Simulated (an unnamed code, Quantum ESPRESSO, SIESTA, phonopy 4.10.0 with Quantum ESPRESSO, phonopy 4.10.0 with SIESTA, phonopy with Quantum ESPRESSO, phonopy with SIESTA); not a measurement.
# Li3ClO (Pm-3m): converging finite-displacement phonons

Wanted: convergence of finite-displacement phonons of Li3ClO (Pm-3m).

Calculated with Quantum ESPRESSO 7.5; DFT LDA, scalar-relativistic, plane waves, JTH PAW pseudopotentials (first level).

This is a report of a sequence of runs, with most program output left out.

## 1. Set-up

The structure is cubic, space group Pm-3m (No. 221). The conventional cell has a = 3.908 Å, b = 3.908 Å, c = 3.908 Å, α = 90.00°, β = 90.00°, γ = 90.00°. Li has 2 O at 1.95 Å and 8 Li at 2.76 Å and 4 Cl at 2.76 Å nearest. Nearest to Cl lie 12 Li at 2.76 Å. Nearest to O lie 6 Li at 1.95 Å. Farther neighbours and most contacts between anions are not listed.

Coordinates:

```cif
data_structure
_symmetry_space_group_name_H-M 'Pm-3m'
_symmetry_Int_Tables_number 221
_cell_length_a 3.9083
_cell_length_b 3.9083
_cell_length_c 3.9083
_cell_angle_alpha 90.000
_cell_angle_beta 90.000
_cell_angle_gamma 90.000
_cell_volume 59.70
loop_
_atom_site_label
_atom_site_type_symbol
_atom_site_symmetry_multiplicity
_atom_site_Wyckoff_symbol
_atom_site_fract_x
_atom_site_fract_y
_atom_site_fract_z
_atom_site_occupancy
Li1 Li 3 c 0.00000 0.50000 0.50000 1
Cl1 Cl 1 a 0.00000 0.00000 0.00000 1
O1 O 1 b 0.50000 0.50000 0.50000 1
```

## 2. A probe with smearing

A cheap run with smearing and empty bands tells whether the crystal has a gap, which sets the smearing width and the k meshes later on.

This step: DFT LDA, scalar-relativistic, plane waves, PAW; PAW set soft_1 (unnamed code).

Input file input.yaml:

```yaml
crystal:
  lattice:
    - [3.908337, 0.0, 0.0]
    - [0.0, 3.908337, 0.0]
    - [0.0, 0.0, 3.908337]
  atoms:
    - { symbol: Li, position: [0.0, 0.5, 0.5] }
    - { symbol: Li, position: [0.5, 0.0, 0.5] }
    - { symbol: Li, position: [0.5, 0.5, 0.0] }
    - { symbol: Cl, position: [0.0, 0.0, 0.0] }
    - { symbol: O, position: [0.5, 0.5, 0.5] }
kpoints:
  mp_grid: { grid: [6, 6, 6] }
hamiltonian:
  xc: lda
  pseudopotentials: { kind: paw, paw: { folder: soft_1 }, xc_functional: pbe }
scf:
  occupations: { method: gaussian, width: 0.1 }
output:
  forces: true
  stress: true
  eigenvalues: true
```

Launch:

```console
dft run input.yaml --threads 2 --pin off --max-ram 5120MiB --backend cpu --events-out ev --progress --plain --runs-dir out
```

Run time: 1.9 s. Hardware: 2 threads of Intel Xeon at 2.50GHz (Skylake/Cascade Lake), shared host; peak memory 0.31 GiB.

Worked out from the results:

```
pressure          : -5.491 GPa
gap on the k-mesh : 4.579 eV
volume per atom   : 11.94 Å³
```

A gap of 4.6 eV opens on this mesh, so the crystal is taken as an insulator; the start stands at -5.5 GPa.

## 3. Relaxing the cell, Quantum ESPRESSO LDA

A level has its own equilibrium cell, which is sought here; levels that aren't relaxed below take the first one's cell. Plane waves with JTH PAW potentials: the basis doesn't move with the atoms and converges with the cutoff.

This step: DFT LDA, scalar-relativistic, plane waves, JTH PAW pseudopotentials (Quantum ESPRESSO 7.5).

Input file relax.py:

```python
import os
import numpy as np
from ase.io import read, write
from ase.calculators.espresso import Espresso, EspressoProfile
from ase.constraints import FixSymmetry
from ase.optimize import BFGS
from ase.filters import FrechetCellFilter

def calculator(label):
    return Espresso(profile=EspressoProfile(command='mpirun -n 2 pw.x -nk 2', pseudo_dir=os.path.abspath('pseudo')), directory=label,
                    pseudopotentials={'Li': 'Li.upf', 'Cl': 'Cl.upf', 'O': 'O.upf'}, kpts=(6, 6, 6),
                    input_data=dict(ecutwfc=68.0, ecutrho=340.0, occupations='smearing', smearing='gaussian', degauss=0.002, conv_thr=1e-10,
                                    mixing_beta=0.7, electron_maxstep=200, tprnfor=True, tstress=True))

atoms = read('POSCAR')
atoms.set_constraint(FixSymmetry(atoms, symprec=1e-3))
atoms.calc = calculator('relax')
opt = BFGS(FrechetCellFilter(atoms), trajectory='relax.traj')
if not opt.run(fmax=0.002, steps=80):
    raise RuntimeError('relaxation not converged')
print('cell', atoms.cell.cellpar().round(4), 'volume per atom', round(atoms.get_volume() / len(atoms), 4))
```

Input file POSCAR:

```
Li Cl O 
 1.0000000000000000
     3.9083370000000000    0.0000000000000000    0.0000000000000000
     0.0000000000000000    3.9083370000000000    0.0000000000000000
     0.0000000000000000    0.0000000000000000    3.9083370000000000
 Li  Cl  O  
   3   1   1
Direct
  0.0000000000000000  0.5000000000000000  0.5000000000000000
  0.5000000000000000  0.0000000000000000  0.5000000000000000
  0.5000000000000000  0.5000000000000000  0.0000000000000000
  0.0000000000000000  0.0000000000000000  0.0000000000000000
  0.5000000000000000  0.5000000000000000  0.5000000000000000
```

Launch:

```console
python relax.py
```

Relaxation path:

| step | energy less that of the first step (eV) | volume (Å³) |
| --- | --- | --- |
| 1 | 0.0000 | 59.70 |
| 2 | -0.0061 | 59.50 |
| 3 | -0.0950 | 53.43 |
| 4 | -0.0966 | 54.08 |
| 5 | -0.0966 | 54.02 |

| conventional cell, symmetrised | before | after | change |
| --- | --- | --- | --- |
| a (Å) | 3.908 | 3.780 | -3.3 % |
| b (Å) | 3.908 | 3.780 | -3.3 % |
| c (Å) | 3.908 | 3.780 | -3.3 % |
| volume (Å³/atom) | 11.94 | 10.80 | -9.5 % |

The relaxed structure:

```
Li Cl O
1.0
     3.78025    0.00000    0.00000
     0.00000    3.78025    0.00000
     0.00000    0.00000    3.78025
Li Cl O
3 1 1
Direct
  0.00000 0.50000 0.50000
  0.50000 0.00000 0.50000
  0.50000 0.50000 0.00000
  0.00000 0.00000 0.00000
  0.50000 0.50000 0.50000
```

Numbers from this step:

```yaml
volume_per_atom: 10.80 Å³
```

The cutoff is raised for this step, since the stress converges more slowly than the forces and a low one would shrink the cell.

## 4. Displaced cells, Quantum ESPRESSO LDA (own cell)

At the zone centre all cells move alike, so single atoms of the unit cell are moved, by 0.02 Å along the few directions that symmetry leaves unlike. A plane-wave run of another program serves as the yardstick of the series.

Input file forces.py:

```python
import os
import numpy as np
from ase.io import read, write
from ase.calculators.espresso import Espresso, EspressoProfile
from glob import glob

def calculator(label):
    return Espresso(profile=EspressoProfile(command='mpirun -n 2 pw.x -nk 2', pseudo_dir=os.path.abspath('pseudo')), directory=label,
                    pseudopotentials={'Li': 'Li.upf', 'Cl': 'Cl.upf', 'O': 'O.upf'}, kpts=(6, 6, 6),
                    input_data=dict(ecutwfc=50.0, ecutrho=250.0, occupations='smearing', smearing='gaussian', degauss=0.002, conv_thr=1e-10,
                                    mixing_beta=0.7, electron_maxstep=200, tprnfor=True, tstress=False))

forces = []
for name in sorted(glob('POSCAR-*')):
    atoms = read(name, format='vasp')
    atoms.calc = calculator(name.replace('POSCAR', 'disp'))
    forces.append(atoms.get_forces())
    print(name, 'energy', round(atoms.get_potential_energy(), 6), 'eV  largest force', round(float(abs(forces[-1]).max()), 5), 'eV/A', flush=True)
np.save('forces.npy', np.array(forces))
```

Input file POSCAR:

```
Li Cl O 
 1.0000000000000000
     3.7802535999999978    0.0000000000000000    0.0000000000000000
     0.0000000000000000    3.7802535999999978    0.0000000000000000
     0.0000000000000000    0.0000000000000000    3.7802535999999978
 Li  Cl  O  
   3   1   1
Direct
  0.0000000000000000  0.4999999999999999  0.4999999999999999
  0.4999999999999999  0.0000000000000000  0.4999999999999999
  0.4999999999999999  0.4999999999999999  0.0000000000000000
  0.0000000000000000  0.0000000000000000  0.0000000000000000
  0.4999999999999999  0.4999999999999999  0.4999999999999999
```

Input file displace.py:

```python
import phonopy
from phonopy.interface.calculator import read_crystal_structure, write_supercells_with_displacements

cell, info = read_crystal_structure('POSCAR', interface_mode='vasp')
ph = phonopy.Phonopy(cell, supercell_matrix=[1, 1, 1], primitive_matrix='P')
ph.generate_displacements(distance=0.02)
write_supercells_with_displacements('vasp', ph.supercell, ph.supercells_with_displacements)
ph.save('phonopy_disp.yaml')
print(len(ph.supercells_with_displacements), 'displaced supercells of', len(ph.supercell), 'atoms')
```

Launch:

```console
python displace.py
python forces.py
```

The largest force components lie between 0.047 and 0.18 eV/Å. The forces are taken at 50 Ry, well under the cutoff of the relaxation, so they carry a larger basis error.

## 5. Force constants by phonopy, Quantum ESPRESSO LDA (own cell)

Forces over shifts give the constants, symmetry fills in the rest, and the drift of the forces is removed so that the acoustic modes vanish at Γ.

Input file phonons.py:

```python
import numpy as np
import phonopy

ph = phonopy.load('phonopy_disp.yaml', produce_fc=False, is_nac=False)
f = np.load('forces.npy')
ph.forces = f - f.mean(axis=1, keepdims=True)
ph.produce_force_constants()
ph.symmetrize_force_constants()
ph.run_qpoints([[0, 0, 0]])
print('THz', np.round(ph.qpoints.frequencies[0], 3))
ph.set_irreps([0, 0, 0], degeneracy_tolerance=0.05)
ph.show_irreps()
```

Launch:

```console
python phonons.py
```

Worked out from the results:

```yaml
highest_optical_zone_centre_mode_no_lo_to_term: 603.9 cm⁻¹
lowest_optical_zone_centre_mode: 157.6 cm⁻¹
```

No LO-TO term; unit eigenvectors of the mass-weighted matrix. The modes at Γ (shares of kinetic energy by element, %):

| mode | frequency (cm⁻¹) | symmetry | Li % | Cl % | O % |
| --- | --- | --- | --- | --- | --- |
| 1 | 0.0 | T1u | 29 | 49 | 22 |
| 2 | 0.0 | T1u | 29 | 49 | 22 |
| 3 | 0.0 | T1u | 29 | 49 | 22 |
| 4 | 157.6 | T1u | 45 | 47 | 7 |
| 5 | 157.6 | T1u | 45 | 47 | 7 |
| 6 | 157.6 | T1u | 45 | 47 | 7 |
| 7 | 221.7 | T2u | 100 | 0 | 0 |
| 8 | 221.7 | T2u | 100 | 0 | 0 |
| 9 | 221.7 | T2u | 100 | 0 | 0 |
| 10 | 374.4 | T1u | 47 | 4 | 49 |
| 11 | 374.4 | T1u | 47 | 4 | 49 |
| 12 | 374.4 | T1u | 47 | 4 | 49 |
| 13 | 603.9 | T1u | 78 | 0 | 22 |
| 14 | 603.9 | T1u | 78 | 0 | 22 |
| 15 | 603.9 | T1u | 78 | 0 | 22 |

Displacements in mode 6 (157.6 cm⁻¹), the largest set to 1:
```
Li1 -0.01  0.66 -1.00
Li2 -0.01  0.41 -1.00
Li3 -0.01  0.66 -0.62
Cl4  0.01 -0.46  0.70
O5   0.00  0.27 -0.41
```

Displacements in mode 15 (603.9 cm⁻¹), the largest set to 1:
```
Li1  0.00 -0.13 -0.11
Li2  0.00  1.00 -0.11
Li3  0.00 -0.13  0.88
Cl4  0.00  0.01  0.01
O5   0.00 -0.35 -0.31
```

The lowest optical mode at Γ lies at 158 cm⁻¹.

## 6. Forces on displaced atoms, k mesh 8×8×8

Forces are sums over the zone, so the k mesh is scanned at a fixed cell. Strictly confined atomic orbitals (TZP) keep the basis small; forces then carry an error of the basis and a ripple from the real-space grid.

This step: DFT LDA, numerical atomic orbitals (TZP), PseudoDojo norm-conserving pseudopotentials converted to PSML (SIESTA 5.4.2).

Input file forces.py:

```python
import os
import numpy as np
from ase.io import read, write
from ase.units import Rydberg
from ase.calculators.siesta import Siesta
from ase.calculators.siesta.parameters import Species
from glob import glob

def calculator(label):
    return Siesta(label='siesta', directory=label, command='mpirun -n 2 siesta < PREFIX.fdf > PREFIX.out', xc='PW92', basis_set='TZP',
                  energy_shift=0.01 * Rydberg, mesh_cutoff=800 * Rydberg, spin='non-polarized', pseudo_path=os.path.abspath('pseudo'), symlink_pseudos=True,
                  species=[Species(symbol=e, basis_set='TZP', pseudopotential=e + '.psml') for e in ['Li', 'Cl', 'O']],
                  fdf_arguments={'kgrid.MonkhorstPack': ['8 0 0 0.0', '0 8 0 0.0', '0 0 8 0.0'], 'SCF.DM.Tolerance': 1e-6, 'MaxSCFIterations': 200, 'SCF.MustConverge': True,
                                 'ElectronicTemperature': '0.01 eV', 'SCF.Mixer.Weight': 0.2, 'SCF.Mixer.History': 8, 'Diag.ParallelOverK': True, 'PAO.Polarization.NonPerturbative': True,
                                 'Grid.CellSampling': ['0.5 0.5 0.0', '0.5 0.0 0.5', '0.0 0.5 0.5']})

forces = []
for name in sorted(glob('POSCAR-*')):
    atoms = read(name, format='vasp')
    atoms.calc = calculator(name.replace('POSCAR', 'disp'))
    forces.append(atoms.get_forces())
    print(name, 'energy', round(atoms.get_potential_energy(), 6), 'eV  largest force', round(float(abs(forces[-1]).max()), 5), 'eV/A', flush=True)
np.save('forces.npy', np.array(forces))
```

POSCAR is that of step 4.

displace.py is that of step 4.

Launch:

```console
python displace.py
python forces.py
```

The largest force components lie between 0.048 and 0.18 eV/Å.

## 7. Force constants by phonopy, k mesh 8×8×8

phonons.py is that of step 5.

Launch:

```console
python phonons.py
```

The highest optical mode goes from 603.9 cm⁻¹ in the first run to 602.2 cm⁻¹ in the same cell.

## 8. Side by side: Quantum ESPRESSO LDA JTH PAW 50 (own cell) and SIESTA LDA TZP, k 8x8x8

Both runs label their modes, so like is set beside like.

Numbers from this step:

| Property | Result |
| --- | --- |
| root-mean-square difference | 6.3 cm⁻¹ |
| largest difference | 9.09 cm⁻¹ |

Optical modes, paired by symmetry label. Frequencies side by side, by row:

| q (reciprocal lattice) | mode | Quantum ESPRESSO LDA JTH PAW 50 (own cell) (cm⁻¹) | SIESTA LDA TZP, k 8x8x8 (cm⁻¹) |
| --- | --- | --- | --- |
| 0 0 0 | 4 | 157.6 | 160.2 |
| 0 0 0 | 5 | 157.6 | 160.2 |
| 0 0 0 | 6 | 157.6 | 160.2 |
| 0 0 0 | 7 | 221.7 | 229.9 |
| 0 0 0 | 8 | 221.7 | 229.9 |
| 0 0 0 | 9 | 221.7 | 229.9 |
| 0 0 0 | 10 | 374.4 | 383.5 |
| 0 0 0 | 11 | 374.4 | 383.5 |
| 0 0 0 | 12 | 374.4 | 383.5 |
| 0 0 0 | 13 | 603.9 | 602.2 |
| 0 0 0 | 14 | 603.9 | 602.2 |
| 0 0 0 | 15 | 603.9 | 602.2 |

The largest difference on the solved modes is 9.1 cm⁻¹, 1.5 % of the first level's highest frequency, on a mode that goes from 374 to 384 cm⁻¹.

## 9. Displaced cells, k mesh 2×2×2

forces.py: that of step 6 with these lines changed.

```diff
@@ -12,3 +12,3 @@
                   species=[Species(symbol=e, basis_set='TZP', pseudopotential=e + '.psml') for e in ['Li', 'Cl', 'O']],
-                  fdf_arguments={'kgrid.MonkhorstPack': ['8 0 0 0.0', '0 8 0 0.0', '0 0 8 0.0'], 'SCF.DM.Tolerance': 1e-6, 'MaxSCFIterations': 200, 'SCF.MustConverge': True,
+                  fdf_arguments={'kgrid.MonkhorstPack': ['2 0 0 0.0', '0 2 0 0.0', '0 0 2 0.0'], 'SCF.DM.Tolerance': 1e-6, 'MaxSCFIterations': 200, 'SCF.MustConverge': True,
                                  'ElectronicTemperature': '0.01 eV', 'SCF.Mixer.Weight': 0.2, 'SCF.Mixer.History': 8, 'Diag.ParallelOverK': True, 'PAO.Polarization.NonPerturbative': True,
```

POSCAR is that of step 6.

displace.py is that of step 6.

Launch:

```console
python displace.py
python forces.py
```

The largest force components lie between 0.045 and 0.16 eV/Å.

## 10. From forces to phonons, k mesh 2×2×2

phonons.py is that of step 7.

Launch:

```console
python phonons.py
```

The highest optical mode goes from 604 cm⁻¹ in the first run to 594 cm⁻¹ in the same cell.

## 11. Side by side: Quantum ESPRESSO LDA JTH PAW 50 (own cell) and SIESTA LDA TZP, k 2x2x2

Worked out from the results:

```yaml
root_mean_square_difference: 20.45 cm⁻¹
largest_difference: 29.6 cm⁻¹
```

Optical modes, paired by symmetry label. Frequencies side by side, by row:

| q (reciprocal lattice) | mode | Quantum ESPRESSO LDA JTH PAW 50 (own cell) (cm⁻¹) | SIESTA LDA TZP, k 2x2x2 (cm⁻¹) |
| --- | --- | --- | --- |
| 0 0 0 | 4 | 157.6 | 128 |
| 0 0 0 | 5 | 157.6 | 128 |
| 0 0 0 | 6 | 157.6 | 128 |
| 0 0 0 | 7 | 221.7 | 196.8 |
| 0 0 0 | 8 | 221.7 | 196.8 |
| 0 0 0 | 9 | 221.7 | 196.8 |
| 0 0 0 | 10 | 374.4 | 365.5 |
| 0 0 0 | 11 | 374.4 | 365.5 |
| 0 0 0 | 12 | 374.4 | 365.5 |
| 0 0 0 | 13 | 603.9 | 594.2 |
| 0 0 0 | 14 | 603.9 | 594.2 |
| 0 0 0 | 15 | 603.9 | 594.2 |

The largest difference on the solved modes is 29.6 cm⁻¹, 4.9 % of the first level's highest frequency, on a mode that goes from 158 to 128 cm⁻¹.

## 12. Displaced cells, k mesh 3×3×3

forces.py: that of step 9 with these lines changed.

```diff
@@ -12,3 +12,3 @@
                   species=[Species(symbol=e, basis_set='TZP', pseudopotential=e + '.psml') for e in ['Li', 'Cl', 'O']],
-                  fdf_arguments={'kgrid.MonkhorstPack': ['2 0 0 0.0', '0 2 0 0.0', '0 0 2 0.0'], 'SCF.DM.Tolerance': 1e-6, 'MaxSCFIterations': 200, 'SCF.MustConverge': True,
+                  fdf_arguments={'kgrid.MonkhorstPack': ['3 0 0 0.0', '0 3 0 0.0', '0 0 3 0.0'], 'SCF.DM.Tolerance': 1e-6, 'MaxSCFIterations': 200, 'SCF.MustConverge': True,
                                  'ElectronicTemperature': '0.01 eV', 'SCF.Mixer.Weight': 0.2, 'SCF.Mixer.History': 8, 'Diag.ParallelOverK': True, 'PAO.Polarization.NonPerturbative': True,
```

POSCAR is that of step 9.

displace.py is that of step 9.

Launch:

```console
python displace.py
python forces.py
```

The largest force components lie between 0.047 and 0.18 eV/Å.

## 13. From forces to phonons, k mesh 3×3×3

phonons.py is that of step 10.

Launch:

```console
python phonons.py
```

The highest optical mode goes from 603.9 cm⁻¹ in the first run to 605.2 cm⁻¹ in the same cell.

## 14. The two compared: Quantum ESPRESSO LDA JTH PAW 50 (own cell) and SIESTA LDA TZP, k 3x3x3

Worked out from the results:

- root-mean-square difference: 10.29 cm⁻¹
- largest difference: 15.82 cm⁻¹

Optical modes, paired by symmetry label. Frequencies side by side, by row:

| q (reciprocal lattice) | mode | Quantum ESPRESSO LDA JTH PAW 50 (own cell) (cm⁻¹) | SIESTA LDA TZP, k 3x3x3 (cm⁻¹) |
| --- | --- | --- | --- |
| 0 0 0 | 4 | 157.6 | 159.2 |
| 0 0 0 | 5 | 157.6 | 159.2 |
| 0 0 0 | 6 | 157.6 | 159.2 |
| 0 0 0 | 7 | 221.7 | 237.6 |
| 0 0 0 | 8 | 221.7 | 237.6 |
| 0 0 0 | 9 | 221.7 | 237.6 |
| 0 0 0 | 10 | 374.4 | 387.4 |
| 0 0 0 | 11 | 374.4 | 387.4 |
| 0 0 0 | 12 | 374.4 | 387.4 |
| 0 0 0 | 13 | 603.9 | 605.2 |
| 0 0 0 | 14 | 603.9 | 605.2 |
| 0 0 0 | 15 | 603.9 | 605.2 |

The largest difference on the solved modes is 15.8 cm⁻¹, 2.6 % of the first level's highest frequency, on a mode that goes from 222 to 238 cm⁻¹.

## 15. Forces on displaced atoms, k mesh 4×4×4

forces.py: that of step 12 with these lines changed.

```diff
@@ -12,3 +12,3 @@
                   species=[Species(symbol=e, basis_set='TZP', pseudopotential=e + '.psml') for e in ['Li', 'Cl', 'O']],
-                  fdf_arguments={'kgrid.MonkhorstPack': ['3 0 0 0.0', '0 3 0 0.0', '0 0 3 0.0'], 'SCF.DM.Tolerance': 1e-6, 'MaxSCFIterations': 200, 'SCF.MustConverge': True,
+                  fdf_arguments={'kgrid.MonkhorstPack': ['4 0 0 0.0', '0 4 0 0.0', '0 0 4 0.0'], 'SCF.DM.Tolerance': 1e-6, 'MaxSCFIterations': 200, 'SCF.MustConverge': True,
                                  'ElectronicTemperature': '0.01 eV', 'SCF.Mixer.Weight': 0.2, 'SCF.Mixer.History': 8, 'Diag.ParallelOverK': True, 'PAO.Polarization.NonPerturbative': True,
```

POSCAR is that of step 12.

displace.py is that of step 12.

Launch:

```console
python displace.py
python forces.py
```

The largest force components lie between 0.048 and 0.18 eV/Å.

## 16. Force constants by phonopy, k mesh 4×4×4

phonons.py is that of step 13.

Launch:

```console
python phonons.py
```

The highest optical mode goes from 603.9 cm⁻¹ in the first run to 601.8 cm⁻¹ in the same cell.

## 17. Side by side: Quantum ESPRESSO LDA JTH PAW 50 (own cell) and SIESTA LDA TZP, k 4x4x4

Worked out from the results:

```yaml
root_mean_square_difference: 5.12 cm⁻¹
largest_difference: 7.72 cm⁻¹
```

Optical modes, paired by symmetry label. Frequencies side by side, by row:

| q (reciprocal lattice) | mode | Quantum ESPRESSO LDA JTH PAW 50 (own cell) (cm⁻¹) | SIESTA LDA TZP, k 4x4x4 (cm⁻¹) |
| --- | --- | --- | --- |
| 0 0 0 | 4 | 157.6 | 159.8 |
| 0 0 0 | 5 | 157.6 | 159.8 |
| 0 0 0 | 6 | 157.6 | 159.8 |
| 0 0 0 | 7 | 221.7 | 227.7 |
| 0 0 0 | 8 | 221.7 | 227.7 |
| 0 0 0 | 9 | 221.7 | 227.7 |
| 0 0 0 | 10 | 374.4 | 382.1 |
| 0 0 0 | 11 | 374.4 | 382.1 |
| 0 0 0 | 12 | 374.4 | 382.1 |
| 0 0 0 | 13 | 603.9 | 601.8 |
| 0 0 0 | 14 | 603.9 | 601.8 |
| 0 0 0 | 15 | 603.9 | 601.8 |

The largest difference on the solved modes is 7.7 cm⁻¹, 1.3 % of the first level's highest frequency, on a mode that goes from 374 to 382 cm⁻¹.

(Part 1 of 2 ends here.)

[Host names and launcher messages were left out of these logs when they were recorded.]

[Logs are printed without paths, hosts, clocks, repeated set-up lines and the standing remarks that a program may print on its own settings, such as how far it seeks lower states.]

[Hosts, paths, dates, database ids (printed as entryN), source tags and the programs' standing remarks are cut or masked in the printed files.]
